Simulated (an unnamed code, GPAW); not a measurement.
**TiS2 (model structure): what the settings do to the optical spectrum**

Settings are changed, step by step, from a base run on TiS2 (model structure). The cell was made here by substitution or stacking, whether or not such a phase is known. The cell is first relaxed with the unnamed code.

Method: DFT, LDA, plane-wave PAW (GPAW data sets), scalar-relativistic, RPA, optical limit, in GPAW 26.7.0.

Report form: the programs' logs are mostly left out.

## (1) The starting structure

The cell holds 3 atoms: 1 Ti and 2 S. Its edges and angles: a = 3.297 Å, b = 3.297 Å, c = 29.515 Å, α = 90.0°, β = 90.0°, γ = 120.0°. All Se replaced by S in a single layer of TiSe2. Vacuum lies along c. The height across the vacuum is the one that the program set for its solve, not the one typed.

## (2) Relaxation

Spectra hang on bond lengths, so the cell is first brought to its minimum.

This step: DFT, LDA, plane-wave PAW, default files, scalar-relativistic, relaxation (unnamed code).

input.yaml reads:

```yaml
crystal:
  lattice:
    - [3.2973200032, 0.0, 0.0]
    - [-1.6486600016, 2.8555628872, 0.0]
    - [0.0, 0.0, 19.0644416]
  atoms:
    - { symbol: Ti, position: [0.3333333333, 0.6666666667, 0.5] }
    - { symbol: S, position: [0.0, 0.0, 0.57494559] }
    - { symbol: S, position: [0.6666666667, 0.3333333333, 0.42505441] }
  periodic: [true, true, false]
kpoints:
  mp_grid: { grid: [8, 8, 1] }
scf:
  occupations: { method: fermi_dirac, width: 0.05 }
hamiltonian:
  xc: lda
output:
  forces: true
  stress: true
relax:
  f_tol: 0.02
  max_steps: 50
  cell: {}
```

Run with:

```console
$ dft run input.yaml --threads 1 --pin off --max-ram 4096MiB --backend cpu --events-out ev --progress --plain --runs-dir out
```

Wall time 8.1 s (1 thread of Arm Neoverse V2, shared host); peak memory 0.41 GiB.

With the open boundary the program solves in a cell lengthened to 29.5 Å along the normal; volumes below are of that cell.

Relaxation path:

```tsv
step	energy less that of the first step (eV)	largest force component (eV/Å)	volume (Å³)
1	0.0000	0.0216	277.91
2	-0.0012	0.0402	280.43
3	-0.0013	0.0091	280.53
4*	-0.0014	0.0092	280.53
```

Relaxation steps marked * repeat the geometry before them on a plane-wave basis chosen anew for their cell, so energy and pressure can jump there.

The run keeps the 12 symmetry operations that it works with, so distortions that break them were not tested.

```tsv
cell as run	before	after	change
a (Å)	3.297	3.313	+0.5 %
b (Å)	3.297	3.313	+0.5 %
```

Final coordinates:

```
Ti S
1.0
     3.31287    0.00000    0.00000
    -1.65644    2.86903    0.00000
     0.00000    0.00000   29.51518
Ti S
1 2
Direct
  0.33333 0.66667 0.32296
  0.00000 0.00000 0.37113
  0.66667 0.33333 0.27479
```

The relaxation ends with a largest force component of 0.0092 eV/Å.

## (3) Ground state

The self-consistent density comes first; it also tells whether there is a gap, which decides the occupations and the need for a Drude term.

This step: DFT, LDA, plane-wave PAW (GPAW data sets), scalar-relativistic, ground state (GPAW 26.7.0).

The cell differs from the one that the last finished run ended in (c 29.515 → 19.064 Å).

gs.py reads:

```python
from ase import Atoms
from ase.dft.bandgap import bandgap
from gpaw import GPAW, PW, FermiDirac

atoms = Atoms(['Ti', 'S', 'S'],
              cell=[[3.312874999541, 0.000000000029, 0.000000000000],
                    [-1.656437499795, 2.869033909150, 0.000000000000],
                    [0.000000000000, 0.000000000000, 19.064441600000]],
              scaled_positions=[[0.333333333333, 0.666666666667, 0.500000000000],
                                [1.000000000000, 0.000000000000, 0.574569105600],
                                [0.666666666667, 0.333333333333, 0.425430894400]],
              pbc=[True, True, False])
atoms.calc = GPAW(mode=PW(400), xc='LDA', kpts={'size': (8, 8, 1), 'gamma': True},
                  occupations=FermiDirac(0.05), maxiter=150, txt='gs.txt')
print('energy (eV)', atoms.get_potential_energy())
print('Fermi level (eV)', atoms.calc.get_fermi_level())
print('valence electrons', atoms.calc.get_number_of_electrons())
print('gap (eV)', bandgap(atoms.calc, output=None)[0])
print('direct gap (eV)', bandgap(atoms.calc, direct=True, output=None)[0])
atoms.calc.write('gs.gpw')
```

Run with:

```console
$ OMP_NUM_THREADS=1 python gs.py
```

Numbers from this step:

- energy: -20.66 eV
- Fermi energy: -2.306 eV
- electrons: 24

There are states at the Fermi level within the smearing, so the occupations stay smeared and the carriers get a Drude term.

## (4) Bands for the response

The response needs many more empty bands than the density does.

This step: DFT, LDA, plane-wave PAW (GPAW data sets), scalar-relativistic, bands at fixed density (GPAW 26.7.0).

nscf.py reads:

```python
from ase.dft.bandgap import bandgap
from gpaw import GPAW, FermiDirac

calc = GPAW('gs.gpw').fixed_density(kpts={'size': (27, 27, 1), 'gamma': True}, nbands=52, convergence={'bands': 46},
                                    occupations=FermiDirac(0.05), txt='nscf.txt')
print('gap (eV)', bandgap(calc, output=None)[0])
print('direct gap (eV)', bandgap(calc, direct=True, output=None)[0])
print('top band over the Fermi level (eV)', min(calc.get_eigenvalues(kpt=k)[45] for k in range(len(calc.get_ibz_k_points()))) - calc.get_fermi_level())
calc.write('full.gpw', mode='all')
```

Run with:

```console
$ OMP_NUM_THREADS=1 python nscf.py
```

## (5) Dielectric function, RPA

Local fields let the induced charge screen the field inside the cell, which as a rule lowers ε, most along directions where the density is uneven.

This step: DFT, LDA, plane-wave PAW (GPAW data sets), scalar-relativistic, RPA, optical limit (GPAW 26.7.0).

df.py reads:

```python
from gpaw.response.df import DielectricFunction

df = DielectricFunction('full.gpw', frequencies={'type': 'nonlinear', 'domega0': 0.03, 'omega2': 8},
                        ecut=80,
                        eta=0.2,
                        nbands=46,
                        truncation='2D',
                        rate=0.03,
                        txt='df.txt')
for direction in ['x', 'z']:
    df.get_polarizability(xc='RPA', direction=direction, filename=f'df_{direction}.csv')
```

Run with:

```console
$ OMP_NUM_THREADS=1 python df.py
```

Read-outs, printed or worked out from the files:

| Quantity | Value |
| --- | --- |
| strongest absorbance peak | 4.260 eV |
| peak absorbance | 11.21 % |

Absorbance of the free sheet, E ∥ x against photon energy; read off at these points:

```tsv
photon energy (eV)	absorbance of the free sheet, E ∥ x (%)
0.50	0.972
1.00	3.59
1.50	10.2
2.00	5.92
2.50	4.03
3.00	5.09
3.50	5.94
4.00	9.07
4.24	11.2
4.50	10.8
5.00	10.4
5.50	10.6
6.00	8.53
6.50	6.06
7.00	4.95
7.50	4.02
8.00	5.04
8.50	7.45
9.00	7.83
9.50	8.31
10.00	9.34
10.50	10.5
10.59	10.6
11.00	9.59
11.50	7.75
12.00	6.69
12.50	6.50
13.00	6.41
13.50	6.06
14.00	6.63
14.50	6.23
15.00	6.03
15.50	5.13
16.00	4.45
16.50	3.79
17.00	4.25
17.50	4.24
```

## (6) Fewer bands

Transitions reach only as high as the empty bands summed, and the bands left out also lower the static response.

df.py, as its differences from that of step 5:

```diff
@@ -5,3 +5,3 @@
                         eta=0.2,
-                        nbands=46,
+                        nbands=23,
                         truncation='2D',
@@ -9,3 +9,3 @@
                         txt='df.txt')
-for direction in ['x', 'z']:
+for direction in ['x']:
     df.get_polarizability(xc='RPA', direction=direction, filename=f'df_{direction}.csv')
```

Run with:

```console
$ OMP_NUM_THREADS=1 python df.py
```

Numbers from this step:

- strongest absorbance peak: 4.263 eV
- peak absorbance: 11.25 %

The runs together. Table of absorbance of the free sheet by photon energy; read off at these points:

```tsv
photon energy (eV)	base run (%)	fewer bands (%)
0.50	0.972	0.972
1.00	3.59	3.59
1.50	10.2	10.3
2.00	5.92	6.03
2.50	4.03	4.11
3.00	5.09	5.14
3.50	5.94	5.99
4.00	9.07	9.08
4.24	11.2	11.2
4.50	10.8	10.9
5.00	10.4	10.5
5.50	10.6	10.8
6.00	8.53	-
6.50	6.06	-
7.00	4.95	-
7.50	4.02	-
8.00	5.04	-
8.50	7.45	-
9.00	7.83	-
9.50	8.31	-
10.00	9.34	-
10.50	10.5	-
10.59	10.6	-
11.00	9.59	-
11.50	7.75	-
12.00	6.69	-
12.50	6.50	-
13.00	6.41	-
13.50	6.06	-
14.00	6.63	-
14.50	6.23	-
15.00	6.03	-
15.50	5.13	-
16.00	4.45	-
16.50	3.79	-
17.00	4.25	-
17.50	4.24	-
```

The strongest peak stays at 4.26 eV.

## (7) Broadening, 0.02 eV

Only the lines' width or shape changes, not the transitions.

df.py, as its differences from that of step 6:

```diff
@@ -4,4 +4,4 @@
                         ecut=80,
-                        eta=0.2,
-                        nbands=23,
+                        eta=0.02,
+                        nbands=46,
                         truncation='2D',
```

Run with:

```console
$ OMP_NUM_THREADS=1 python df.py
```

The sum runs over mesh points 0.08 Å⁻¹ apart with no interpolation, so peaks are partly noise of the mesh, and the Drude plasma energy, a sum over the Fermi surface, isn't converged.

The absorbance of the free sheet has structure finer than the step of the table below, so its rows give means over 0.5 eV, whole bins alone (the curve runs from 0.305 to 17.9 eV). Peaks (eV: height): base run 1.52: 10.3, 4.24: 11.2, 10.59: 10.6; broadening, 0.02 eV 1.49: 20.9, 4.20: 17.2, 4.56: 14.6, 4.89: 13.0, 5.32: 13.4, 9.28: 9.96, 10.45: 12.6.

The runs together. Absorbance of the free sheet against photon energy; means over each step:

```tsv
photon energy (eV)	base run (%)	broadening, 0.02 eV (%)
1.0	3.89	3.94
1.5	9.06	12.5
2.0	5.82	4.57
2.5	4.01	3.02
3.0	4.94	4.77
3.5	6.09	5.70
4.0	9.16	10.1
4.5	10.8	11.2
5.0	10.5	11.0
5.5	10.4	11.3
6.0	8.51	8.64
6.5	6.19	5.46
7.0	4.92	4.43
7.5	4.15	3.11
8.0	5.03	4.49
8.5	7.22	7.88
9.0	7.87	7.72
9.5	8.45	8.45
10.0	9.37	9.66
10.5	10.4	11.4
11.0	9.60	10.0
11.5	7.82	7.60
12.0	6.77	6.43
12.5	6.52	6.31
13.0	6.39	6.43
13.5	6.18	5.87
14.0	6.62	6.91
14.5	6.27	6.16
15.0	5.94	6.25
15.5	5.14	4.96
16.0	4.43	4.29
16.5	3.84	3.34
17.0	4.19	4.24
17.5	4.23	4.21
```

## (8) Local-field cutoff, 100 eV

Local fields come from the short-wavelength part of the response; the cutoff sets how many plane waves describe it.

df.py reads:

```python
from gpaw.response.df import DielectricFunction

df = DielectricFunction('full.gpw', frequencies={'type': 'nonlinear', 'domega0': 0.03, 'omega2': 8},
                        ecut=100,
                        eta=0.2,
                        nbands=46,
                        truncation='2D',
                        rate=0.03,
                        txt='df.txt')
for direction in ['z']:
    df.get_polarizability(xc='RPA', direction=direction, filename=f'df_{direction}.csv')
```

Run with:

```console
$ OMP_NUM_THREADS=1 python df.py
```

The runs together. Table of Im polarisability per area by photon energy; read off at these points:

```tsv
photon energy (eV)	base run (Å)	local-field cutoff, 100 eV (Å)
0.50	3.6e-4	3.6e-4
1.00	7.5e-4	7.5e-4
1.50	0.00141	0.00141
2.00	0.00304	0.00305
2.50	0.00656	0.00655
3.00	0.00874	0.00893
3.50	0.00746	0.00765
4.00	0.00872	0.00881
4.50	0.0120	0.0122
5.00	0.0119	0.0122
5.50	0.0118	0.0121
6.00	0.0143	0.0145
6.50	0.0252	0.0254
7.00	0.0725	0.0728
7.50	0.0567	0.0568
8.00	0.0821	0.0822
8.50	0.0771	0.0770
9.00	0.0834	0.0835
9.50	0.0701	0.0703
10.00	0.0686	0.0687
10.50	0.0991	0.0990
11.00	0.140	0.140
11.50	0.117	0.117
12.00	0.172	0.172
12.50	0.206	0.206
12.83	0.228	0.228
13.00	0.218	0.218
13.50	0.200	0.200
14.00	0.198	0.199
14.50	0.161	0.162
15.00	0.181	0.182
15.50	0.218	0.218
16.00	0.258	0.258
16.50	0.303	0.302
17.00	0.331	0.331
17.50	0.394	0.394
```

The Im polarisability per area (base run) has a distinct peak at 12.8 eV. 

## (9) Outcome

* strongest absorbance peak: 4.26 eV
* peak absorbance: 11.2 %

In words: In the base run the highest peak of the absorbance, the carriers’ rise at the lowest energies apart, is 11.2 % of normally incident light, at 4.26 eV (E ∥ x, up to 18 eV). The carriers' damping of 0.03 eV is typed, not computed; it shapes the response at the lowest energies. The run has no spin polarisation; magnetic order or correlation, untested here, could change the spectrum. The sum runs over mesh points, so small or evenly spaced maxima can still be ripples of the mesh. The curves end at 18 eV, about where the summed bands run out. GPAW gives the polarisability directly, with the Coulomb interaction cut off across the sheet. In this version of GPAW the matrix elements of the optical limit are incomplete, which can lower ε − 1 by up to a tenth where first-row anions or d states rule, and shift it by more in d metals. GPAW's carrier term has the form −ωp²/(ω + i·rate)², which damps like twice the rate and fails at low energy, so the curves leave the lowest energies out.

[Machine, clock and banner lines and Python warnings are left out of the logs.]

[Logs are printed without paths, hosts, clocks, repeated set-up lines and the standing remarks that a program may print on its own settings, such as how far it seeks lower states.]

[Hosts, paths, dates, database ids (printed as entryN), source tags and the programs' standing remarks are cut or masked in the printed files.]
